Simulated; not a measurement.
# Ga_Mg in Sr2MgMoO6 (I4/m), charge 0, part 2 of 2

One charge state (0) of a substitutional impurity in Sr2MgMoO6 (I4/m), run in a cell of 40 host atoms with 1 Mg taken out and 1 Ga put in.

Plane-wave PAW DFT, LDA; relaxation and single points of a defect supercell.

So far: The starting structure; Relaxation, LDA.

## (2) Relaxation, LDA (continued)

Level of this step: plane-wave PAW DFT, LDA; relaxation of all atoms of a defect supercell; PAW set soft_1.

Relaxation path:

```
step  energy less that of the first step (eV)  largest force component (eV/Å)
   1                                   0.0000                          2.9785
   2                                  -0.6549                          1.1835
   3                                  -1.1191                          0.1525
   4                                  -1.1359                          0.0585
   5                                  -1.1373                          0.0063
```

The atoms that moved most (Å, from the sites as typed, ahead of the random displacement, the mean shift of all atoms taken out):

```
atom      dx      dy      dz  length
 O28  -0.054  -0.031   0.007   0.063
 O29   0.054   0.031  -0.007   0.063
 O20  -0.008  -0.004  -0.062   0.062
 O24   0.007   0.004   0.062   0.062
 O39  -0.031   0.054   0.002   0.062
 O34   0.031  -0.054  -0.002   0.062
 O30   0.019  -0.023  -0.009   0.031
 O27  -0.019   0.023   0.009   0.031
```

Final coordinates:

```xyz
40
Lattice="5.4677 5.4677 0.0000 -5.4677 5.4677 0.0000 0.0000 0.0000 7.8701" Properties=species:S:1:pos:R:3 pbc="T T T"
Sr    0.0021    2.7255    1.9508
Sr   -2.7419    5.4638    5.9128
Sr    2.7413    5.4694    5.9140
Sr   -0.0029    8.2088    1.9501
Sr   -0.0007    2.7272    5.9137
Sr   -2.7452    5.4658    1.9498
Sr    2.7377    5.4718    1.9509
Sr   -0.0060    8.2102    5.9130
Mg   -0.0020    0.0002    3.9319
Mg   -2.7359    2.7340   -0.0033
Mg    2.7319    2.7340   -0.0030
Ga   -0.0019    5.4678    3.9320
Mo   -0.0019    0.0003   -0.0031
Mo   -2.7358    2.7339    3.9318
Mo    2.7319    2.7338    3.9320
Mo   -0.0021    5.4678   -0.0031
O    -0.0106   -0.0048    5.9566
O    -2.7431    2.7299    2.0266
O     2.7231    2.7284    2.0270
O    -0.0097    5.4636    5.8998
O     0.0069    0.0057    1.9073
O    -2.7290    2.7377    5.8370
O     2.7407    2.7390    5.8370
O     0.0055    5.4719    1.9640
O     1.1858    1.6520    3.9411
O    -1.5670    4.3929    0.0034
O     3.8951    4.3984    0.0057
O     1.1259    7.0783    3.9390
O    -1.1300    3.8572    3.9247
O    -3.8987    6.5371   -0.0119
O     1.5630    6.5424   -0.0100
O    -1.1901    9.2840    3.9229
O     1.0727    3.9030   -0.0047
O    -1.6126    6.5959    3.9300
O     3.8140    6.6558    3.9302
O     1.0674    9.3649   -0.0046
O    -1.0712    1.5710   -0.0015
O    -3.8181    4.2797    3.9335
O     1.6087    4.3398    3.9338
O    -1.0764    7.0328   -0.0015
```

The largest force component ends at 0.0063 eV/Å, within the tolerance of 0.03 eV/Å. The energy fell by 1.14 eV, counted from the randomly displaced start.

Neighbours of Ga12 at the end:

```
atom  distance (Å)
 O28         1.966
 O39         1.966
 O29         1.966
 O34         1.966
 O20         1.968
 O24         1.968
 Sr7         3.381
 Sr2         3.381
 Sr5         3.382
 Sr4         3.382
 Sr1         3.383
 Sr8         3.383
 Sr3         3.384
 Sr6         3.385
```

## (3) Single point

The relaxed structure is kept and the sampling changed to a 2×2×2 shifted mesh. This run also reports how far each state near the gap is spread, and the spin density at the nuclei.

The sampling is now a 2×2×2 shifted mesh.

q0_M1.point/input.yaml

```yaml
crystal:
  checkpoint: "../q0_M1.relax_smeared.run"
  host: checkpoint
basis:
  ecutwfc: 420
  xc_grid: 2
hamiltonian:
  xc: lda
  pseudopotentials: { kind: paw, paw: { folder: soft_1 }, xc_functional: pbe }
kpoints:
  mp_grid: { grid: [2, 2, 2], shift: [0.5, 0.5, 0.5] }
magnetization:
  spin_polarized: true
  initial_magnetization: 1
  spin_locking: { lock_magnetization: hard }
scf:
  occupations: { method: fermi_dirac, width: 0.01 }
  max_iter: 80
output:
  forces: true
  eigenvalues: true
  charged_corrections:
    epsilon: [4.87, 4.87, 4.93]
    static_epsilon: [22.91, 22.91, 19.23]
    defect_position: [0.5, 0.5, 0.5]
  eigenstates: { localisation: true }
  populations: true
  efg: {}
  band_densities: [{ bands: [v1, v1] }, { bands: [c1, c1] }]
  write_density: true
  write_potential: true
  volumetric_format: npy
checkpoint:
  write: "../q0_M1.point.run"
  compress: false
  write_wavefunctions: false
  write_every: 100000
```

Started as:

```bash
> dft run input.yaml --threads 4 --pin off --max-ram 15073MiB --backend cpu --events-out ev --progress --plain --runs-dir out
```

Numbers of over 12 decimals in the logs are rounded to 6 here.

Log:

```text
[...]
crystal.checkpoint: the structure is that of <dir>, a `relax` run, at its step 5: its result, under lda at a charge of 0 e; 40 atoms read, 1 with a starting moment; this run starts in the magnetic order that was found there; [...]
Sr, Mo: output.efg is read without spin–orbit coupling, which moves field gradients at and beside such atoms by some per cent and up to a factor of two; PAW files take it under magnetization.noncollinear and magnetization.spin_orbit
[...]
Crystal: 40 atoms, lattice volume = 470.555 Å³
Basis set: ecut = 420 eV, 9167 PW (Γ), exchange–correlation on 108×108×108 points (8 copies of the dense FFT grid, shifted against one another)
Bands: 202, of which v1, the nominal top of the filled ones, is band 162 counted from 1 (161 counted from 0)
Symmetry: 1 space group operations
[...]
k-points: 4 of 8 (time reversal used)
[...]
Starting moments: Σ|m| = 1 μB on 1 of 40 sites
[...]
SCF iter   1: F=—  HF=-69737.634547 eV  |F-HF|=—  |Δ(HF+E_count)|=         —  Δρ=5.08e-2 (↑5.08e-2 ↓5.01e-2)  dr2=9.71e1  dr2_m=4.47e-2  M=1.000 μB ∫|m|=1.030 μB  β_m=0.30  ethr=3.10e-3  ⟨swp⟩=10.9  Hψ=8940  notcnv=0  defer=45
[...]
spin=Collinear: Kerker preconditioning applied to the charge; magnetization (m = ρ↑ − ρ↓) channel mixes plain (no charge-response kernel on spin).
SCF iter   2: F=—  HF=-69725.329067 eV  |F-HF|=—  |Δ(HF+E_count)|=    1.23e1  Δρ=3.53e-2 (↑3.53e-2 ↓3.53e-2)  dr2=4.90e1  dr2_m=2.36e-2  M=1.000 μB ∫|m|=1.030 μB  β_m=0.61  ethr=3.10e-3  ⟨swp⟩=3.0  Hψ=3096  notcnv=0  defer=256
[...]
SCF iter  23: F=-69712.757497 eV  HF=-69712.757497 eV  |F-HF|=2.04e-10  |Δ(HF+E_count)|=  1.75e-10  Δρ=1.26e-7 (↑1.26e-7 ↓8.51e-8)  dr2=2.53e-10  dr2_m=9.94e-12  M=1.000 μB ∫|m|=1.049 μB  ethr=1.52e-12  ⟨swp⟩=6.2  Hψ=7658  notcnv=0
SCF 1 converged in 23 iterations: F = -69712.757497 eV  dr2 = 2.53e-10
[...]
SCF converged after 23 iterations
[...]
Magnetization: 1.0000 μB (162.0000 up, 161.0000 down)
Absolute magnetization: 1.0523 μB (∫|ρ↑−ρ↓|, with the PAW one-centre terms)
[...]
Per-site moments (μB) at R_I (Å): [(0.00135674, 1.035064), (0.00134062, 1.033289), (0.00132705, 1.037563), [... 37 left out ...]
Free energy (F): -69712.757497 eV
[...]
Internal energy: -69712.744742 eV  (E = F + TS)
E sigma→0 (E₀):  -69712.751120 eV
Entropy (-TS):   -0.012755 eV (-0.319 meV/atom)
Fermi energy:    12.093235 (↑ 12.093236, ↓ 10.774916) eV
[...]
--- Forces (eV/Å), atoms counted from 1 ---
  atom   1  Sr     0.00857149     0.05896300     0.05562485
  atom   2  Sr     0.05893479    -0.00817582    -0.05540085
  atom   3  Sr    -0.06055361     0.00672287    -0.05664000
  [... 1 atom left out ...]
  atom   5  Sr     0.00773080     0.06036687    -0.05545443
  [... 6 atoms left out ...]
  atom  12  Ga    -0.00007943    -0.00043967    -0.00076738
  [... 7 atoms left out ...]
  atom  20  O      0.00202492     0.00174531     0.21997980
  [... 3 atoms left out ...]
  atom  24  O     -0.00196529    -0.00160088    -0.22085012
  [... 3 atoms left out ...]
  atom  28  O      0.20073648     0.08932678    -0.00330332
  atom  29  O     -0.20107373    -0.08898048     0.00350124
  [... 4 atoms left out ...]
  atom  34  O     -0.08961990     0.19952761     0.00140197
  [... 4 atoms left out ...]
  atom  39  O      0.08860761    -0.20081883    -0.00130765
  [... 1 atom left out ...]
  max |Σ_I F_I| component: 8.16e-8 eV/Å
--- PAW observables at the nuclei: V_zz in 10²¹ V/m², potentials from the cell's mean, atoms counted from 1 ---
  [... 2 lines on atoms farther from the defect left out ...]
  atom   2  Sr V_zz =    -5.204244   η = 0.0852   by run symmetry: allowed
            electrostatic potential = -5513.656360 V   contact ρ = 412575.003139 e/Å³   contact ρ_s (e/Å³): all electrons +0.131217, valence +0.129708
  atom   3  Sr V_zz =    -5.153411   η = 0.0904   by run symmetry: allowed
[...]
atom   5  Sr V_zz =    -5.201424   η = 0.0849   by run symmetry: allowed
[...]
atom  12  Ga V_zz =    +0.211515   η = 0.0584   by run symmetry: allowed
[...]
atom  20  O  V_zz =    +4.963235   η = 0.0013   by run symmetry: allowed
[...]
atom  24  O  V_zz =    +4.962222   η = 0.0003   by run symmetry: allowed
[...]
atom  28  O  V_zz =    +5.127346   η = 0.0494   by run symmetry: allowed
[...]
atom  29  O  V_zz =    +5.123589   η = 0.0488   by run symmetry: allowed
[...]
atom  34  O  V_zz =    +5.119483   η = 0.0495   by run symmetry: allowed
[...]
atom  39  O  V_zz =    +5.123522   η = 0.0463   by run symmetry: allowed
[...]
--- Band table (eV; the first three rows and the last of 8) ---
[...]
[... further k-points left out ...]
--- Löwdin populations: 40 sites ---
  site symbol       q [e]    m [muB]
     0     Sr      8.2616     0.0054
     1     Sr      8.2615     0.0053
     2     Sr      8.2616     0.0053
  [... 1 atom left out ...]
     4     Sr      8.2615     0.0052
  [... 6 atoms left out ...]
    11     Ga     12.2888     0.0060
  [... 7 atoms left out ...]
    19      O      6.8253     0.0143
  [... 3 atoms left out ...]
    23      O      6.8253     0.0143
  [... 3 atoms left out ...]
    27      O      6.8197     0.0100
    28      O      6.8196     0.0100
  [... 4 atoms left out ...]
    33      O      6.8194     0.0099
  [... 4 atoms left out ...]
    38      O      6.8196     0.0099
  [... 1 atom left out ...]
  spilling = 0.009680 (of n_electrons = 323.000000)
--- Band densities, each state counted as filled ---
  window                                       electrons  max residual (eV)  cut levels
  bands: [v1, v1]                    1.000000 + 1.000000             7.7e-6           0
  bands: [c1, c1]                    1.000000 + 1.000000             9.0e-6           0
```

Elapsed: 1.9 min, on 4 threads of Arm Neoverse V2, shared host; peak memory 2.2 GiB; 7.1 min of CPU time.

Under LDA at a 2×2×2 shifted mesh the largest force component on this structure is 0.22 eV/Å, so it isn't at rest in these settings.

States next to the filling edge at the first k-point, on the run's own zero (eigenstates.tsv). The participation number counts the atoms that a state is spread over, of 40; bands count from 0.

```
spin  band  energy (eV)  occupation  participation  largest share on  share
down   155        9.134        1.00           22.5               O31   0.07
down   156        9.225        1.00           24.3               O28   0.06
down   157        9.271        1.00           20.1               O31   0.08
down   158        9.299        1.00           18.9               O34   0.07
down   159        9.304        1.00           19.6               O20   0.07
down   160        9.322        1.00           22.4               O36   0.06
down   161       12.228        0.00            8.0              Mo14   0.23
down   162       12.239        0.00            9.5              Mo13   0.23
down   163       12.262        0.00           10.5              Mo13   0.18
down   164       12.312        0.00           10.8              Mo16   0.17
down   165       12.364        0.00           10.6              Mo16   0.17
  up   157        9.259        1.00           19.6               O31   0.08
  up   158        9.280        1.00           20.1               O34   0.08
  up   159        9.291        1.00           18.5               O21   0.08
  up   160        9.313        1.00           19.1               O36   0.08
  up   161       12.085        0.69            8.7              Mo16   0.22
  up   162       12.100        0.33            9.0              Mo16   0.23
  up   163       12.148        0.00            7.5              Mo14   0.24
  up   164       12.227        0.00            7.8              Mo13   0.29
  up   165       12.268        0.00            8.3              Mo13   0.29
  up   166       12.409        0.00            7.2              Mo13   0.32
  up   167       12.541        0.00            7.4              Mo14   0.26
```

Valence electrons by atom (Löwdin), nearest atoms first, with the excess over far atoms of the same element, which can also hold differences between inequivalent host sites (the log counts sites from 0):

```
atom  distance from the centre (Å)  electrons  excess
Ga12                          0.00     12.289       -
 O39                          1.96      6.820  -0.122
 O20                          1.96      6.825  -0.117
 O28                          1.97      6.820  -0.122
 O29                          1.97      6.820  -0.122
 O34                          1.97      6.819  -0.123
 O24                          1.97      6.825  -0.117
 Sr5                          3.38      8.261       -
```

The largest moments in the atoms' spheres: Mo16 0.17, Mo14 0.13, Mo15 0.13, Mo13 0.03, O22 0.01, O18 0.01 μB.

Isotropic hyperfine couplings from the contact spin densities (Fermi contact term with core polarisation, no dipolar part), the largest:

```
atom  isotope  distance from the centre (Å)  contact spin density (e/Å³)  A (MHz)
Mo16     95Mo                          3.93                       -0.524     22.7
Mo14     95Mo                          3.86                       -0.415     18.0
Mo15     95Mo                          3.86                       -0.413     17.9
 Sr3     87Sr                          3.38                        0.135     -3.9
 Sr6     87Sr                          3.39                        0.134     -3.9
 Sr8     87Sr                          3.38                        0.134     -3.9
 Sr1     87Sr                          3.38                        0.134     -3.9
 Sr5     87Sr                          3.38                        0.131     -3.8
 Sr4     87Sr                          3.38                        0.131     -3.8
 Sr2     87Sr                          3.38                        0.131     -3.8
```

Spin density in the ac plane at fractional y = 0.500, through the centre, with atoms of Mg and Ga and Mo and O within 0.45 Å of it.

Ten even steps from '0' (0.00 e/Å³) to '9' (0.11 e/Å³), each cell a mean:
```
0000000015888200000000
0000000015546300000000
0000000001101100000000
0000000000000000000000
0100000000000000000001
1200000000111000000012
0000000000000000000000
0000000000000000000000
1420000000000000000133
5951000000000000000278
6510000000000000000036
6840000000000000000168
3740000000000000000266
0110000000000000000011
0000000000000000000000
0100000000111000000001
1100000000110000000012
0000000000000000000000
0000000000000000000000
0000000013324200000000
0000000016879300000000
0000000002785100000000
```
Columns run along a (7.7 Å), rows up along c (7.9 Å). Atoms in or near the plane, at fractional coordinates: Mg at (0.00, 0.00), Ga at (0.50, 0.50), Mo at (0.00, 0.50), Mo at (0.50, 0.00), O at (0.00, 0.26), O at (0.50, 0.75), O at (0.00, 0.74), O at (0.50, 0.25), O at (0.26, 0.00), O at (0.75, 0.50), O at (0.25, 0.50), O at (0.74, 0.00).

Valence density in the ac plane at fractional y = 0.500, through the centre, with atoms of Mg and Ga and Mo and O within 0.45 Å of it. It is the smooth field of the valence electrons, not physical close to the nuclei.

Ten steps, logarithmic in the rise over the least value, from '0' (0 e/Å³) to '9' (32 e/Å³), each cell a mean:
```
8511355324665324542137
4200222213454212321003
1100011001232101110001
3210000002343100000013
6420000013564200000135
6520000014665200000136
5420000012453100000135
3210000001222100000023
4311121101221111221123
6532343212564113442245
6642455324897224553356
6532454313786223543246
5421232111342112321134
3210111001221000110113
4310000002343100000124
6520000013564200000135
6520000013665200000136
4310000012454200000124
2100000001232100000012
2100122112343111211001
6411244324565323432125
9621355435666434552148
```
Columns run along a (7.7 Å), rows up along c (7.9 Å). Atoms in or near the plane, at fractional coordinates: Mg at (0.00, 0.00), Ga at (0.50, 0.50), Mo at (0.00, 0.50), Mo at (0.50, 0.00), O at (0.00, 0.26), O at (0.50, 0.75), O at (0.00, 0.74), O at (0.50, 0.25), O at (0.26, 0.00), O at (0.75, 0.50), O at (0.25, 0.50), O at (0.74, 0.00).

Electrostatic potential energy in the ac plane at fractional y = 0.500, through the centre, with atoms of Mg and Ga and Mo and O within 0.45 Å of it. With pseudopotentials it is smooth inside the atoms' cores, unlike the true potential.

Ten even steps from '0' (-59 eV) to '9' (15 eV), each cell a mean:
```
0279755773001586569950
5789988986324799899986
8999999998777999999999
7899999999768999999998
4699999997435999999985
2589999997335999999974
4699999998557999999985
7899999999889999999997
4689999998888999999975
0268867988999898668741
0048645789999886447620
0158655888999887558730
2479988998898899889863
7799999999888999999987
5799999999768999999986
3599999997435999999974
3599999997434999999974
5799999998556999999996
9999999999878999999999
7899999997546899999997
1489866884102687679973
0179744672000475458850
```
Columns run along a (7.7 Å; values clipped at the 3rd and 97th percentile), rows up along c (7.9 Å). Atoms in or near the plane, at fractional coordinates: Mg at (0.00, 0.00), Ga at (0.50, 0.50), Mo at (0.00, 0.50), Mo at (0.50, 0.00), O at (0.00, 0.26), O at (0.50, 0.75), O at (0.00, 0.74), O at (0.50, 0.25), O at (0.26, 0.00), O at (0.75, 0.50), O at (0.25, 0.50), O at (0.74, 0.00).

## (4) A series in cutoff

q0_M1.s0/input.yaml, as its differences from q0_M1.point/input.yaml of step 3:

```diff
@@ -4,3 +4,3 @@
 basis:
-  ecutwfc: 420
+  ecutwfc: 200
   xc_grid: 2
@@ -25,11 +25,4 @@
     defect_position: [0.5, 0.5, 0.5]
-  eigenstates: { localisation: true }
-  populations: true
-  efg: {}
-  band_densities: [{ bands: [v1, v1] }, { bands: [c1, c1] }]
-  write_density: true
-  write_potential: true
-  volumetric_format: npy
 checkpoint:
-  write: "../q0_M1.point.run"
+  write: "../q0_M1.s0.run"
   compress: false
```

Single points on the same structure, on Arm Neoverse V2, shared host:

```
setting  threads  energy less the last (eV)  largest force (eV/Å)  SCF cycles     time  peak memory (GiB)
    200        4                   162.2590                 2.141          21     39 s                1.0
    380        4                     0.6432                 0.223          22     86 s                1.9
    460        4                     0.0341                 0.220          24    2 min                2.4
    520        4                     0.0176                 0.220          22  2.1 min                2.8
    700        4                     0.0082                 0.221          23  3.7 min                4.1
    800        4                     0.0000                 0.221          22    4 min                4.8
```

From the caveats of place-levels on the LDA run of this state at a 2×2×2 shifted mesh, each cut to its opening words:

- charge 0 (1 μB): a band-filling correction moves a carrier to the host's band edge, which changes its energy by -0.164 eV
- charge 0 (1 μB): its sublattices stand up to 0.0264 Å off the host's, which by the two runs' forces adds about -0.04 eV to its energy against the host's, and moves the band [...]
- charge 0 (1 μB): it set out from the moments of a save, which an earlier run chose

## (5) Results

```json
{
 "charge": "0",
 "total moment": "1.00 μB, locked in the input",
 "energy gained in the first finished relaxation of this state as set up": "1.14 eV, from the randomly displaced start",
 "largest displacement from the ideal sites": "0.06 Å",
 "neighbours of Ga12": "O 1.97, O 1.97, O 1.97, O 1.97, O 1.97, O 1.97 Å",
 "move of Ga12 off its site": "0.00 Å",
 "states at the filling edge": "filled in part"
}
```

**Reading.** At charge 0 the cell relaxes by 1.14 eV from its start (a figure that depends in part on that start) in its first finished relaxation; after the last one (LDA) atoms stand up to 0.06 Å from the ideal sites. place-levels (LDA) holds charge 0 at 1 μB, and puts (+1/0) at 2.37 eV (with band filling) above the valence top, with a gap of 2.37 eV. The energy fell by 1.137 eV from the randomly displaced start; against the sites as typed, O28 ends farthest off, by 0.06 Å, once the mean shift is taken out. Under LDA at a 2×2×2 shifted mesh, some levels at the filling edge are filled in part, under a smearing of 0.01 eV. Under LDA at a 2×2×2 shifted mesh, the place-levels run that reads this state adds a band-filling term of -0.16 eV, which it does where it finds carriers beyond a band edge of the host. Fixed occupations did not converge here, and a width of 0.01 eV did. Keep in mind: the images are only 7.7 Å apart; LDA makes the gap too small and tends to spread out bound carriers; force components of up to 0.22 eV/Å remain in a run at the final settings.

[Logs are printed without paths, hosts, clocks, repeated set-up lines and the standing remarks that a program may print on its own settings, such as how far it seeks lower states.]

[Hosts, paths, dates, database ids (printed as entryN), source tags and the programs' standing remarks are cut or masked in the printed files.]

[A defect's name tells the site on which it was built; relaxed atoms can leave that site.]

[For some hosts the program warned that the k-mesh of the response run may be too coarse for force constants and the static dielectric constant; such warnings are not shown here.]
